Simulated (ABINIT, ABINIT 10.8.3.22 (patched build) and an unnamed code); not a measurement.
## Do two plane-wave codes agree on MgS (Niningerite)?

Wanted: a cross-check of GW on MgS (Niningerite) between programs and kinds of potentials.

Calculated with ABINIT 10.8.3.22 (patched build) and the unnamed code; LDA and many-body steps on it, plane waves.

## (1) The structure

Symmetry: Fm-3m, No. 225, cubic system. The conventional cell has a = 5.203 Å, b = 5.203 Å, c = 5.203 Å, α = 90.00°, β = 90.00°, γ = 90.00°. Nearest to Mg lie 6 S at 2.60 Å. Nearest to S lie 6 Mg at 2.60 Å. Farther neighbours and most contacts between anions are not listed.

The cell and positions come from the Crystallography Open Database and are kept as given unless a step says otherwise.

## (2) Empty states on the mesh, 4×4×4 mesh, 123 bands

This step: ABINIT 10.8.3.22 (patched build); DFT, LDA, plane waves, norm-conserving pseudopotentials.

The sums over transitions need many empty states on a uniform mesh; this step solves for them.

File run.abi:

```
acell 3*1.0 Angstrom
rprim 
  0.000000000000 2.601650000000 2.601650000000
  2.601650000000 0.000000000000 2.601650000000
  2.601650000000 2.601650000000 0.000000000000
ntypat 2
znucl 12 16
natom 2
typat 1 2
xred 
  0.000000000000 0.000000000000 0.000000000000
  0.500000000000 0.500000000000 0.500000000000
pp_dirpath "pseudos"
pseudos "Mg.upf, S.upf"
ecut 38
ngkpt 4 4 4
nshiftk 1
shiftk 0 0 0
kptopt 1
chksymbreak 0
iscf -2
irdden 1
istwfk *1
nband 123
nbdbuf 10
tolwfr 1e-09
nstep 60
prtvol 0
indata_prefix "in"
outdata_prefix "out"
tmpdata_prefix "tmp"
```

Started as:

```console
$ abinit run.abi > log
```

Numbers of over 12 decimals in the logs are rounded to 6 here.

Output:

```text
.Version 10.8.3.22 of ABINIT. v10.8.2 released Aug 2026.

 Symmetries : space group Fm -3 m (#225); Bravais cF (face-center cubic)
[... echo of the input left out ...]
== DATASET  1 ==================================================================
-   mpi_nproc: 1, omp_nthreads: -1 (-1 if OMP is not activated)

--- !DatasetInfo
iteration_state: {dtset: 1, }
dimensions: {natom: 2, nkpt: 8, mband: 123, nsppol: 1, nspinor: 1, nspden: 1, mpw: 2698, }
cutoff_energies: {ecut:  38.0, pawecutdg:  -1.0, }
[...]
3.81186    3.81186    3.87193    3.87193    3.91340    3.91340    3.91340    3.94268
   4.04430    4.04430    4.04430    4.10648    4.23026    4.23026    4.30720    4.30720
   4.30720    4.37318    4.45227
 prteigrs : prtvol=0 or 1, do not print more k-points.

== END DATASET(S) ==============================================================
================================================================================

 -outvars: echo values of variables after computation  --------
            nband         123
             nkpt           8
          spgroup         225
 [... the other variables as echoed above ...]

 Calculation completed.
```

Elapsed: 46 s, on 1 MPI rank of Arm Neoverse V2, shared host; peak memory 0.1 GiB.

Numbers from this step:

```
gap                                                           : 2.559 eV
k of the valence top                                          : 0, 0, 0
k of the conduction bottom                                    : 0.5, 0.5, 0
least direct gap                                              : 3.476 eV
k points computed                                             : 8
lowest point of the top converged band, above the valence top : 105.9271 eV
```

On this mesh the gap is 2.559 eV.

The density comes from a self-consistent run that is not shown.

## (3) Screening, 4×4×4 mesh, 50 bands, screening to 141.5 eV

The RPA dielectric matrix is built and inverted for each q.

This step: RPA screening on LDA, plane waves, norm-conserving pseudopotentials.

run.abi, as its differences from that of step 2:

```diff
@@ -20,10 +20,11 @@
 chksymbreak 0
-iscf -2
-irdden 1
 istwfk *1
-nband 123
-nbdbuf 10
-tolwfr 1e-09
-nstep 60
-prtvol 0
+occopt 1
+irdwfk 1
+optdriver 3
+nband 50
+ecuteps 5.2
+inclvkb 2
+awtr 1
+symchi 1
 indata_prefix "in"
```

Started as:

```console
$ abinit run.abi > log
```

Output:

```text
.Version 10.8.3.22 of ABINIT. v10.8.2 released Aug 2026.

 Symmetries : space group Fm -3 m (#225); Bravais cF (face-center cubic)
[... echo of the input left out ...]
== DATASET  1 ==================================================================
-   mpi_nproc: 1, omp_nthreads: -1 (-1 if OMP is not activated)

--- !DatasetInfo
iteration_state: {dtset: 1, }
dimensions: {natom: 2, nkpt: 8, mband: 50, nsppol: 1, nspinor: 1, nspden: 1, mpw: 2698, }
cutoff_energies: {ecut:  38.0, pawecutdg:  -1.0, }
electrons: {nelect:   1.60000000E+01, charge:   0.00000000E+00, occopt:   1.00000000E+00, tsmear:   1.00000000E-02, }

 SCREENING: Calculation of the susceptibility and dielectric matrices

 Based on a program developped by R.W. Godby, V. Olevano, G. Onida, and L. Reining.
 Incorporated in ABINIT by V. Olevano, G.-M. Rignanese, and M. Torrent.
.Using double precision arithmetic ; gwpc =  8

[... cell and pseudopotentials left out ...]
--------------------------------------------------------------------------------

 ==== K-mesh for the wavefunctions ====
 Number of points in the irreducible wedge :     8
[... list of points left out ...]
 Together with 48 symmetry operations and time-reversal symmetry
 yields    64 points in the full Brillouin Zone.

 ==== Q-mesh for the screening function ====
 Number of points in the irreducible wedge :     8
[... list of points left out ...]
 Together with 48 symmetry operations and time-reversal symmetry
 yields    64 points in the full Brillouin Zone.

 setmesh: FFT mesh size selected  =    27x   27x   27
          total number of points  =        19683

 vcoul_init : cutoff-mode = AUXILIARY_FUNCTION
 q-points for optical limit:   1
     1)      0.000010    0.000020    0.000030

- screening: taking advantage of time-reversal symmetry
- Maximum band index for partially occupied states nbvw = 8
- Remaining bands to be divided among processors   nbcw = 42
- Number of bands treated by each node ~42

 Number of electrons calculated from density =   16.0000; Expected =   16.0000
 average of density, n =  0.067320
 r_s =    1.5249
 omega_plasma =   25.0282 [eV]

 calculating chi0 at frequencies [eV] :
  1    0.000000E+00    0.000000E+00
  2    0.000000E+00    2.502816E+01

--------------------------------------------------------------------------------
  q-point number  1        q = ( 0.000000, 0.000000, 0.000000) [r.l.u.]
--------------------------------------------------------------------------------
[... chi0 elements left out ...]
 For q-point:  0.000010 0.000020 0.000030
  dielectric constant =   6.5251
  dielectric constant without local fields =   7.5165

  Average fulfillment of the sum rule on Im[epsilon] for q-point    1 :     48.43  [%]
[... wings left out ...]
  q-point number  2        q = ( 0.250000, 0.000000, 0.000000) [r.l.u.]
--------------------------------------------------------------------------------
[... chi0 elements left out ...]
  Average fulfillment of the sum rule on Im[epsilon] for q-point    2 :     58.71  [%]

 [... 6 further q-points ...]
```

The job ended after 15 s (1 MPI rank; peak memory 0.21 GiB).

Numbers from this step:

- ε∞ with local fields, on this mesh, along the program's q direction: 6.525
- the same without local fields: 7.516
- plasma frequency: 25.03 eV
- plane waves in the screening matrix: 137

Local fields lower ε∞ by 13 %. On a Γ-centred mesh this coarse the value itself is usually too large, while a short band sum pulls it down.

## (4) ABINIT, norm-conserving, Godby-Needs plasmon pole

The self-energy is evaluated for the states that the input lists, and the levels follow from it, in one-shot runs by the linearised quasiparticle equation.

This step: G0W0 on LDA, plane waves, norm-conserving pseudopotentials.

run.abi, as its differences from that of step 3:

```diff
@@ -23,8 +23,17 @@
 irdwfk 1
-optdriver 3
+optdriver 4
 nband 50
+gwcalctyp 0
+ecutsigx 38
+symsigma 1
+nkptgw 2
+kptgw 
+  0.0000000000 0.0000000000 0.0000000000
+  0.5000000000 0.5000000000 0.0000000000
+bdgw 
+  6 12
+  7 10
 ecuteps 5.2
-inclvkb 2
-awtr 1
-symchi 1
+irdscr 1
+ppmodel 1
 indata_prefix "in"
```

Started as:

```console
$ abinit run.abi > log
```

Output:

```text
.Version 10.8.3.22 of ABINIT. v10.8.2 released Aug 2026.

 Symmetries : space group Fm -3 m (#225); Bravais cF (face-center cubic)
[... echo of the input left out ...]
== DATASET  1 ==================================================================
-   mpi_nproc: 1, omp_nthreads: -1 (-1 if OMP is not activated)

--- !DatasetInfo
iteration_state: {dtset: 1, }
dimensions: {natom: 2, nkpt: 8, mband: 50, nsppol: 1, nspinor: 1, nspden: 1, mpw: 2698, }
cutoff_energies: {ecut:  38.0, pawecutdg:  -1.0, }
electrons: {nelect:   1.60000000E+01, charge:   0.00000000E+00, occopt:   1.00000000E+00, tsmear:   1.00000000E-02, }

 SIGMA: Calculation of the GW corrections

 Based on a program developped by R.W. Godby, V. Olevano, G. Onida, and L. Reining.
 Incorporated in ABINIT by V. Olevano, G.-M. Rignanese, and M. Torrent.
.Using double precision arithmetic ; gwpc =  8

[... cell and pseudopotentials left out ...]
--------------------------------------------------------------------------------

 ==== K-mesh for the wavefunctions ====
 Number of points in the irreducible wedge :     8
[... list of points left out ...]
 Together with 48 symmetry operations and time-reversal symmetry
 yields    64 points in the full Brillouin Zone.

 ==== Q-mesh for screening function ====
 Number of points in the irreducible wedge :     8
[... list of points left out ...]
 Together with 48 symmetry operations and time-reversal symmetry
 yields    64 points in the full Brillouin Zone.

 vcoul_init : cutoff-mode = AUXILIARY_FUNCTION
 q-points for optical limit:   1
     1)      0.000010    0.000020    0.000030
 setmesh: FFT mesh size selected  =    40x   40x   40
          total number of points  =        64000

 Number of electrons calculated from density =   16.0000; Expected =   16.0000
 average of density, n =  0.067320
 r_s =    1.5249
 omega_plasma =   25.0282 [eV]

 === KS Band Gaps ===
  >>>> For spin  1
   Minimum direct gap =   3.4763 [eV], located at k-point      :   0.0000  0.0000  0.0000
   Fundamental gap    =   2.5588 [eV], Top of valence bands at :   0.0000  0.0000  0.0000
                                       Bottom of conduction at :   0.5000  0.5000  0.0000
 SIGMA fundamental parameters:
 PLASMON POLE MODEL  1
 number of plane-waves for SigmaX                 2685
 number of plane-waves for SigmaC and W            137
 number of plane-waves for wavefunctions          2685
 number of bands                                    50
 number of independent spin polarizations            1
 number of spinorial components                      1
 number of k-points in IBZ                           8
 number of q-points in IBZ                           8
 number of symmetry operations                      48
 number of k-points in BZ                           64
 number of q-points in BZ                           64
 number of frequencies for dSigma/dE                 9
 frequency step for dSigma/dE [eV]                0.25
 number of omega for Sigma on real axis              0
 max omega for Sigma on real axis  [eV]           0.00
 zcut for avoiding poles [eV]                     0.10

 EPSILON^-1 parameters (SCR file):
 dimension of the eps^-1 matrix on file            137
 dimension of the eps^-1 matrix used               137
 number of plane-waves for wavefunctions          2685
 number of bands                                    50
 number of q-points in IBZ                           8
 number of frequencies                               2
 number of real frequencies                          1
 number of imag frequencies                          1

 matrix elements of self-energy operator (all in [eV])

 Perturbative Calculation

--- !SelfEnergy_ee
iteration_state: {dtset: 1, }
kpoint     : [   0.000,    0.000,    0.000, ]
spin       : 1
KS_gap     :    3.476
QP_gap     :    5.109
Delta_QP_KS:    1.633
data: !SigmaeeData |
     Band     E0 <VxcDFT>   SigX SigC(E0)      Z dSigC/dE  Sig(E)    E-E0       E
        6   4.124 -13.284 -16.382   2.080   0.783  -0.277 -14.081  -0.797   3.327
        7   4.124 -13.284 -16.382   2.080   0.783  -0.277 -14.081  -0.797   3.327
        8   4.124 -13.284 -16.382   2.080   0.783  -0.277 -14.081  -0.797   3.327
        9   7.600 -11.356  -6.443  -3.879   0.809  -0.237 -10.521   0.836   8.436
       10  11.957  -9.766  -4.442  -4.155   0.810  -0.234  -8.818   0.948  12.904
       11  11.957  -9.766  -4.442  -4.155   0.810  -0.234  -8.818   0.948  12.904
       12  11.957  -9.766  -4.442  -4.155   0.810  -0.234  -8.818   0.948  12.904

--- !SelfEnergy_ee
iteration_state: {dtset: 1, }
kpoint     : [   0.500,    0.500,    0.000, ]
spin       : 1
KS_gap     :    4.261
QP_gap     :    6.079
Delta_QP_KS:    1.818
data: !SigmaeeData |
     Band     E0 <VxcDFT>   SigX SigC(E0)      Z dSigC/dE  Sig(E)    E-E0       E
        7   2.422 -12.459 -16.032   2.452   0.778  -0.285 -13.332  -0.872   1.550
        8   2.422 -12.459 -16.032   2.452   0.778  -0.285 -13.332  -0.872   1.550
        9   6.683 -10.852  -6.192  -3.503   0.817  -0.224  -9.906   0.946   7.629
       10   8.392  -8.957  -4.414  -3.654   0.821  -0.217  -8.227   0.730   9.121

== END DATASET(S) ==============================================================
================================================================================

 -outvars: echo values of variables after computation  --------
           etotal      0.0000000000E+00
            nband          50
             nkpt           8
          spgroup         225
 [... the other variables as echoed above ...]

 Calculation completed.
```

It took 6.5 s on 1 MPI rank; peak memory 0.22 GiB.

This step gave:

- G0W0 gap on the points computed: 4.302 eV
- starting gap on the mesh: 2.559 eV
- k of the valence top: 0, 0, 0
- k of the conduction bottom: 0.5, 0.5, 0
- Z at the valence top: 0.783
- Z at the conduction bottom: 0.817
- least direct G0W0 gap on the computed points: 5.109 eV

The gap on the mesh goes from 2.56 eV to 4.30 eV, a correction of +1.74 eV.

## (5) Screening, 4×4×4 mesh, 50 bands, screening to 141.5 eV

This step: RPA screening on LDA, plane waves, norm-conserving pseudopotentials.

run.abi, as its differences from that of step 4:

```diff
@@ -23,17 +23,14 @@
 irdwfk 1
-optdriver 4
+optdriver 3
 nband 50
-gwcalctyp 0
-ecutsigx 38
-symsigma 1
-nkptgw 2
-kptgw 
-  0.0000000000 0.0000000000 0.0000000000
-  0.5000000000 0.5000000000 0.0000000000
-bdgw 
-  6 12
-  7 10
 ecuteps 5.2
-irdscr 1
-ppmodel 1
+inclvkb 2
+awtr 1
+symchi 1
+gwcalctyp 2
+nfreqre 16
+freqremax 40 eV
+nfreqim 8
+spmeth 1
+nomegasf 120
 indata_prefix "in"
```

Started as:

```console
$ abinit run.abi > log
```

Output:

```text
.Version 10.8.3.22 of ABINIT. v10.8.2 released Aug 2026.

 Symmetries : space group Fm -3 m (#225); Bravais cF (face-center cubic)
[... echo of the input left out ...]
== DATASET  1 ==================================================================
-   mpi_nproc: 1, omp_nthreads: -1 (-1 if OMP is not activated)

--- !DatasetInfo
iteration_state: {dtset: 1, }
dimensions: {natom: 2, nkpt: 8, mband: 50, nsppol: 1, nspinor: 1, nspden: 1, mpw: 2698, }
cutoff_energies: {ecut:  38.0, pawecutdg:  -1.0, }
electrons: {nelect:   1.60000000E+01, charge:   0.00000000E+00, occopt:   1.00000000E+00, tsmear:   1.00000000E-02, }

 SCREENING: Calculation of the susceptibility and dielectric matrices

 Based on a program developped by R.W. Godby, V. Olevano, G. Onida, and L. Reining.
 Incorporated in ABINIT by V. Olevano, G.-M. Rignanese, and M. Torrent.
.Using double precision arithmetic ; gwpc =  8

[... cell and pseudopotentials left out ...]
--------------------------------------------------------------------------------

 ==== K-mesh for the wavefunctions ====
 Number of points in the irreducible wedge :     8
[... list of points left out ...]
 Together with 48 symmetry operations and time-reversal symmetry
 yields    64 points in the full Brillouin Zone.

 ==== Q-mesh for the screening function ====
 Number of points in the irreducible wedge :     8
[... list of points left out ...]
 Together with 48 symmetry operations and time-reversal symmetry
 yields    64 points in the full Brillouin Zone.

 setmesh: FFT mesh size selected  =    27x   27x   27
          total number of points  =        19683

 vcoul_init : cutoff-mode = AUXILIARY_FUNCTION
 q-points for optical limit:   1
     1)      0.000010    0.000020    0.000030

- screening: taking advantage of time-reversal symmetry
- Maximum band index for partially occupied states nbvw = 8
- Remaining bands to be divided among processors   nbcw = 42
- Number of bands treated by each node ~42

 Number of electrons calculated from density =   16.0000; Expected =   16.0000
 average of density, n =  0.067320
 r_s =    1.5249
 omega_plasma =   25.0282 [eV]

 calculating chi0 at frequencies [eV] :
  1    0.000000E+00    0.000000E+00
  2    2.666667E+00    0.000000E+00
  3    5.333333E+00    0.000000E+00
[...]
23    0.000000E+00    6.374238E+01
 24    0.000000E+00    8.974996E+01

--------------------------------------------------------------------------------
  q-point number  1        q = ( 0.000000, 0.000000, 0.000000) [r.l.u.]
--------------------------------------------------------------------------------
[... chi0 elements left out ...]
  [... further frequencies ...]

 No. of calculated frequencies >  15, stop printing
 For q-point:  0.000010 0.000020 0.000030
  dielectric constant =   6.5985
  dielectric constant without local fields =   7.6060

  Average fulfillment of the sum rule on Im[epsilon] for q-point    1 :     48.43  [%]
[... wings left out ...]
  q-point number  2        q = ( 0.250000, 0.000000, 0.000000) [r.l.u.]
--------------------------------------------------------------------------------
[... chi0 elements left out ...]
  [... further frequencies ...]

 No. of calculated frequencies >  15, stop printing
  Average fulfillment of the sum rule on Im[epsilon] for q-point    2 :     58.71  [%]

 [... 6 further q-points ...]
```

Run time: 23 s. Hardware: 1 MPI rank; peak memory 0.25 GiB.

Numbers from this step:

```yaml
eps_infinity_with_local_fields_on_this_mesh_along_the_program_s_q_direction: 6.598
the_same_without_local_fields: 7.606
plasma_frequency: 25.03 eV
plane_waves_in_the_screening_matrix: 137
```

[end of part 1 of 2]

[Paths, hosts, dates, memory and timing lines, banners, echoed tables and standing remarks are left out of the program output.]

[Logs are printed without paths, hosts, clocks, repeated set-up lines and the standing remarks that a program may print on its own settings, such as how far it seeks lower states.]

[Runs of the session that timed out or met a known fault of the program may be left out.]

[Hosts, paths, dates, database ids (printed as entryN), source tags and the programs' standing remarks are cut or masked in the printed files.]

[G0W0 gaps are taken among the corrected bands and points alone; a level outside them can change the order at an edge.]

[Where the unnamed code stands beside ABINIT at settings called matched, ABINIT's density can come from a denser mesh and the files from another edition; pairs whose starting gaps differed by over 0.03 eV were left out, so agreement reads better than it is.]
